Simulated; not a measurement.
**NVH in C (Fd-3m): charge-transition levels and formation energies**

Charge states of NVH in C (Fd-3m), set against the band edges. Model: a cell of 64 host atoms with 1 site emptied, 1 N put on a site of the host and 1 H added.

Calculated with an electronic-structure code; place-levels on r2SCAN runs: charge-transition levels and formation energies with image-charge correction and potential alignment at the atomic sites.

Experimental background.

“Fermi level pinning by defects can explain the large reported carbon 1s binding energy variations in diamond” (2019, arxiv:1902.02958) quotes from earlier work for C, diamond (bulk crystal): band gap (band gap, experimental literature value) 5.5 eV [literature value quoted in passing in the introduction; temperature not stated].

## 1. The structure

The cell holds 64 atoms: 62 C, 1 N and 1 H. Cell: a = 7.120 Å, b = 7.120 Å, c = 7.120 Å, α = 90.0°, β = 90.0°, γ = 90.0°. It derives from C (space group Fd-3m). Nearest the centre at fractional (0.438, 0.438, 0.562): N16 at 0.77 Å, H64 at 1.01 Å, C60 at 1.94 Å, C27 at 1.94 Å, C42 at 1.94 Å, C12 at 1.94 Å, C38 at 1.94 Å, C23 at 1.94 Å.

Screening for the image-charge correction: ε∞ = 5.88, ε0 = 5.88, computed on the host (DFPT, PBEsol, on the r2SCAN cell), and a cell off the functional's own equilibrium shifts the ionic part.

The cell's shortest repeat is 7.1 Å.

## 2. Charge states

Levels follow from differences of total energies between charge states, each relaxed by itself.

Each atom starts 0.05 Å or so off its site in a random direction: a symmetric start keeps its symmetry, and would miss off-centre moves and Jahn–Teller distortions. Forces are taken at the zone centre alone. The cell holds 1 electron more than the neutral one, with a uniform background that keeps it neutral on the whole. The electron count is odd, so at least one spin is unpaired; this run locks the moment at 1 μB.

The sampling was tested on the host first: at the k-points planned (1x1x1 Gamma-centred) its energy lies 0.098 eV an atom from the dense-mesh value, so the final energies take a denser sampling.

One state's input; the others differ in charge, spin, start and seed, and in occupations where the table says so.

File qm1_M1.relax_smeared/input.yaml:

```yaml
crystal:
  lattice:
    - [7.12034604, 0.0, 0.0]
    - [0.0, 7.12034604, 0.0]
    - [0.0, 0.0, 7.12034604]
  atoms:
    - { symbol: C, position: [0.0, 0.0, 0.0] }
    - { symbol: C, position: [0.0, 0.25, 0.25] }
    - { symbol: C, position: [0.25, 0.0, 0.25] }
    - { symbol: C, position: [0.25, 0.25, 0.0] }
    - { symbol: C, position: [0.125, 0.125, 0.125] }
    - { symbol: C, position: [0.125, 0.375, 0.375] }
    - { symbol: C, position: [0.375, 0.125, 0.375] }
    - { symbol: C, position: [0.375, 0.375, 0.125] }
    - { symbol: C, position: [0.0, 0.0, 0.5] }
    - { symbol: C, position: [0.0, 0.25, 0.75] }
    - { symbol: C, position: [0.25, 0.0, 0.75] }
    - { symbol: C, position: [0.25, 0.25, 0.5] }
    - { symbol: C, position: [0.125, 0.125, 0.625] }
    - { symbol: C, position: [0.125, 0.375, 0.875] }
    - { symbol: C, position: [0.375, 0.125, 0.875] }
    - { symbol: "N", position: [0.375, 0.375, 0.625] }
    - { symbol: C, position: [0.0, 0.5, 0.0] }
    - { symbol: C, position: [0.0, 0.75, 0.25] }
    - { symbol: C, position: [0.25, 0.5, 0.25] }
    - { symbol: C, position: [0.25, 0.75, 0.0] }
    - { symbol: C, position: [0.125, 0.625, 0.125] }
    - { symbol: C, position: [0.125, 0.875, 0.375] }
    - { symbol: C, position: [0.375, 0.625, 0.375] }
    - { symbol: C, position: [0.375, 0.875, 0.125] }
    - { symbol: C, position: [0.0, 0.5, 0.5] }
    - { symbol: C, position: [0.0, 0.75, 0.75] }
    - { symbol: C, position: [0.25, 0.5, 0.75] }
    - { symbol: C, position: [0.25, 0.75, 0.5] }
    - { symbol: C, position: [0.125, 0.625, 0.625] }
    - { symbol: C, position: [0.125, 0.875, 0.875] }
    - { symbol: C, position: [0.375, 0.625, 0.875] }
[... 26 lines left out ...]
    - { symbol: C, position: [0.75, 0.5, 0.75] }
    - { symbol: C, position: [0.75, 0.75, 0.5] }
    - { symbol: C, position: [0.625, 0.625, 0.625] }
    - { symbol: C, position: [0.625, 0.875, 0.875] }
    - { symbol: C, position: [0.875, 0.625, 0.875] }
    - { symbol: C, position: [0.875, 0.875, 0.625] }
    - { symbol: H, position: [0.464353, 0.535647, 0.464353] }
  host:
    repeats: [2, 2, 2]
    atoms:
      - { symbol: C, position: [0.0, 0.0, 0.0] }
      - { symbol: C, position: [0.0, 0.5, 0.5] }
      # ... 6 more atoms of the perfect host
total_charge: -1
basis:
  ecutwfc: 500
  xc_grid: 2
hamiltonian:
  xc: r2scan
kpoints:
  mp_grid: { grid: [1, 1, 1] }
magnetization:
  spin_polarized: true
  initial_magnetization: 1
  spin_locking: { lock_magnetization: hard }
scf:
  occupations: { method: fermi_dirac, width: 0.01 }
  max_iter: 100
output:
  forces: true
  charged_corrections:
    epsilon: 5.88
    static_epsilon: 5.88
    defect_position: [0.4375, 0.4375, 0.5625]
relax:
  f_tol: 0.01
  max_steps: 80
  random_displacement: { amplitude: 0.05, seed: 4202 }
checkpoint:
  write: "../qm1_M1.relax_smeared.run"
  compress: false
  write_wavefunctions: true
  write_every: 100000
```

The run is started by

```bash
$ dft run input.yaml --threads 4 --pin off --max-ram 9420MiB --backend cpu --events-out ev --progress --plain --runs-dir out
```

The relaxed structure is kept and the sampling changed to a 2×2×2 shifted mesh.

The run of this state that the levels use, under r2SCAN:

File qm1_M1.point/input.yaml:

```yaml
crystal:
  checkpoint: "../qm1_M1.relax_smeared.run"
  host: checkpoint
total_charge: -1
basis:
  ecutwfc: 500
  xc_grid: 2
hamiltonian:
  xc: r2scan
kpoints:
  mp_grid: { grid: [2, 2, 2], shift: [0.5, 0.5, 0.5] }
magnetization:
  spin_polarized: true
  initial_magnetization: 1
  spin_locking: { lock_magnetization: hard }
scf:
  occupations: { method: fermi_dirac, width: 0.01 }
  max_iter: 100
output:
  forces: true
  eigenvalues: true
  charged_corrections:
    epsilon: 5.88
    static_epsilon: 5.88
    defect_position: [0.4375, 0.4375, 0.5625]
  eigenstates: { localisation: true }
  populations: true
  efg: {}
  band_densities: [{ bands: [v1, v1] }, { bands: [c1, c1] }]
  write_density: true
  write_potential: true
  volumetric_format: npy
checkpoint:
  read: "../qm1_M1.relax_smeared.run"
  write: "../qm1_M1.point.run"
  compress: false
  write_wavefunctions: false
  write_every: 100000
```

Relaxations under r2SCAN at the zone centre alone; times on 4 threads of Arm Neoverse N1, shared host:

```tsv
charge	moment (μB)	occupations	outcome	steps	largest displacement against the far atoms (Å)	time
0	0	fermi-dirac	converged	7	0.17	54 s
−1	1	fermi-dirac	converged	6	0.16	2.2 min
```

Single points under r2SCAN at a 2×2×2 shifted mesh; times on 4 threads of Arm Neoverse N1, shared host:

```tsv
charge	moment (μB)	occupations	outcome	time
0	0	fermi-dirac	converged	44 s
−1	1	fermi-dirac	converged	3 min
```

Distances (Å) from the ideal centre to the nearest atoms after relaxation with r2SCAN:

```tsv
charge	moment (μB)	1.	2.	3.	4.	5.	6.
−1	1	N 0.93	H 1.13	C 1.92	C 1.93	C 1.94	C 2.05
0	0	N 0.92	H 1.10	C 1.94	C 1.94	C 1.94	C 2.04
```

## 3. Levels against the band edges, r2SCAN

A charged cell interacts with its images and the background, and its potential has another zero than the host's. place-levels removes the first by a point-charge model, screened by the static dielectric constant since the ions have relaxed around the charge, and the second by comparing potentials at atoms far from the defect.

The host is a run of the defect-free crystal in the same cutoffs, grids and k-points, so that basis and sampling errors cancel in part in the differences. The host is run in a cell of 8 atoms on a matching mesh. Its band edges are searched through the zone by a band path, so the gap is smaller than, or equal to, that on the mesh. Chemical potentials are energies per atom of C (diamond), N (N2 molecule) and H (H2 molecule), run with the same functional and cutoff. Carbon is taken as diamond, which semilocal functionals can put about 0.1 eV an atom over graphite.

File levels.point.yaml:

```yaml
host:
  run: host.point.run
states: [q0.point.run, qm1_M1.point.run]
geometry_from:
  q0.point.run: q0.relax_smeared.run
  qm1_M1.point.run: qm1_M1.relax_smeared.run
chemical_potentials:
  C:
    energy: -251.555749
    dataset: <sha256 of the dataset>
  "N":
    energy: -384.812052
    dataset: "<sha256 of the dataset>"
  H:
    energy: -15.945667
    dataset: "<sha256 of the dataset>"
epsilon: 5.88
static_epsilon: 5.88
vertical:
  - { from: qm1_M1.point.run, to: qm1_M1.point_neutral.run }
```

The run is started by

```bash
$ dft place-levels levels.point.yaml -- --threads 4 --pin off --max-ram 9420MiB
```

Numbers of over 12 decimals in the logs are rounded to 6 here.

Log:

```text
(0/-1) 1.893 eV above the valence edge, 2.468 eV under the conduction edge
formation energy of charge 0: +5.122 eV with the Fermi level at the valence edge
formation energy of charge -1: +7.015 eV with the Fermi level at the valence edge
vertical -1 to 0: no energy, since no alignment is typed
  the change from vertical[0].from (qm1_M1.point.run) to vertical[0].to (qm1_M1.point_neutral.run): by its potential at epsilon 5.88 it stands at 0.642 0.503 0.498, with an rms radius of about 2.3 Å (0.9 1.5 1.5 Å across the planes of the cell's vectors); [...]
  edges by r2scan, gap 4.362 eV; the host is sampled to repeats of 20.14 Å
  the defect's cells are sampled to repeats of 20.14 Å, like sampling
  charge 0: +0.000 eV for its dipole among its images, +0.017 omitted
  charge -1: -15976.8232 eV with its correction of +0.665 eV, at epsilon 5.88, aligned at sites: -0.1769 eV, mean over 32 atomic sites at or beyond 3.56 Å from the defect at [0.4375, 0.4375, 0.5625], with -0.000000 for the charge's moments and without [...]
  of states[1] (qm1_M1.point.run): it parts from the run at its places by a charge that spreads by about 1.5 Å along one vector (1.2 Å or more is wide), by its potential at epsilon 5.88, taken for that of held ions (one typed too small widens it), where the [...]
  of vertical[0].from (qm1_M1.point.run): stability_check_not_made; [...]
```

Wall time 0.36 s (4 threads of Arm Neoverse N1, shared host).

Levels between the charges placed, in eV above the valence top:

```tsv
	gap (eV)	(0/−1)
r2SCAN	4.36	1.89
```

Corrections by state:

```tsv
charge	moment (μB)	image terms and alignment (eV)	band filling (eV)	ε used	over the lowest of its charge, as the program ranks them, band filling apart (eV)
0	0.0	0.000	-	-	0.000
−1	1.0	0.665	-	5.88	0.000
```

The charged structures listed were also run neutral, and place-levels reads from each pair, by the potential or the spins, how wide the charge is by which they differ; that can be the carrier of either run.

```tsv
charge	rms radius (Å)	spread where it is widest against the cell (Å)	wide from (Å)	reading
−1	2.3	1.49	1.23	wide
```

The neutral runs of these pairs need not share the spin of the lowest neutral state, and very wide values only mean spread over the cell.

From the program's caveats on the states, each cut to its opening words:

- charge −1 (1 μB): it parts from the run at its places by a charge that spreads by about 1.5 Å along one vector (1.2 Å or more is wide), by its potential at epsilon 5.88, taken [...]
- charge −1 (1 μB): flagged: stability check not made

Chemical potentials of the elements' reference phases, run alike. Formation energies (elemental references), with the Fermi level at the valence top and at the conduction bottom (gap 4.36 eV):

```tsv
charge	at valence top (eV)	at conduction bottom (eV)	correction included (eV)
0	5.12	5.12	0.00
−1	7.01	2.65	0.66
```

(Fermi level (eV), lowest formation energy (eV)): (0.00, 5.12), (0.40, 5.12), (0.79, 5.12), (1.19, 5.12), (1.58, 5.12), (1.98, 5.03), (2.38, 4.63), (2.78, 4.24), (3.17, 3.84), (3.57, 3.45), (3.97, 3.05), (4.36, 2.65)

## 4. What came out

- gap of the host: 4.36 eV (r2SCAN)
- level (0/minus 1): 1.89 eV above the valence top
- lowest of the charges placed, just above the valence top (0.02 eV): 0
- lowest of the charges placed, just below the conduction bottom (0.02 eV): −1
- lowest formation energy at mid-gap of the charges run, elemental references: 4.83 eV

**Reading.** Of the charges placed (−1 and 0), the lowest changes at 1.89 eV (0/−1) above the valence top, in a gap of 4.36 eV. Charges above 0 and below −1 were not placed, so these runs say nothing of levels that involve them. States placed: 0 at 0 μB; −1 at 1 μB. Other spin states or structures, where not listed, weren't placed. N and H is taken at its element; compounds, which aren't counted here, bound the chemical potentials and would shift these formation energies. Charge 0 ran without spin polarisation alone, with filled and empty levels under 1 eV apart; a triplet, if lower, would move its levels. Keep in mind: the images are only 7.1 Å apart; r2SCAN makes the gap too small and tends to spread out bound carriers; where a gas molecule sets a chemical potential or the host's formation energy, its binding is uncorrected; force components of up to 0.45 eV/Å remain in a run at the final settings.

Computed beside measured:

```
                             quantity  measured           r2SCAN
band gap (least gap of the host) (eV)       5.5  4.36 (-1.14 eV)
```

Measured values from arxiv:1902.02958 (2019).

Verdict: The band gap is off by -1.14 eV: a clear miss. Local and semilocal functionals usually give gaps below the measured ones. Zero-point and thermal motion shift the measured gap.

[Logs are printed without paths, hosts, clocks, repeated set-up lines and the standing remarks that a program may print on its own settings, such as how far it seeks lower states.]

[Hosts, paths, dates, database ids (printed as entryN), source tags and the programs' standing remarks are cut or masked in the printed files.]

[Where a table of states has a column of steps, it counts the stored structures, which are thinned; the runs took as many ionic steps or more.]

[A defect's name tells the site on which it was built; relaxed atoms can leave that site.]

[For some hosts the program warned that the k-mesh of the response run may be too coarse for force constants and the static dielectric constant; such warnings are not shown here.]
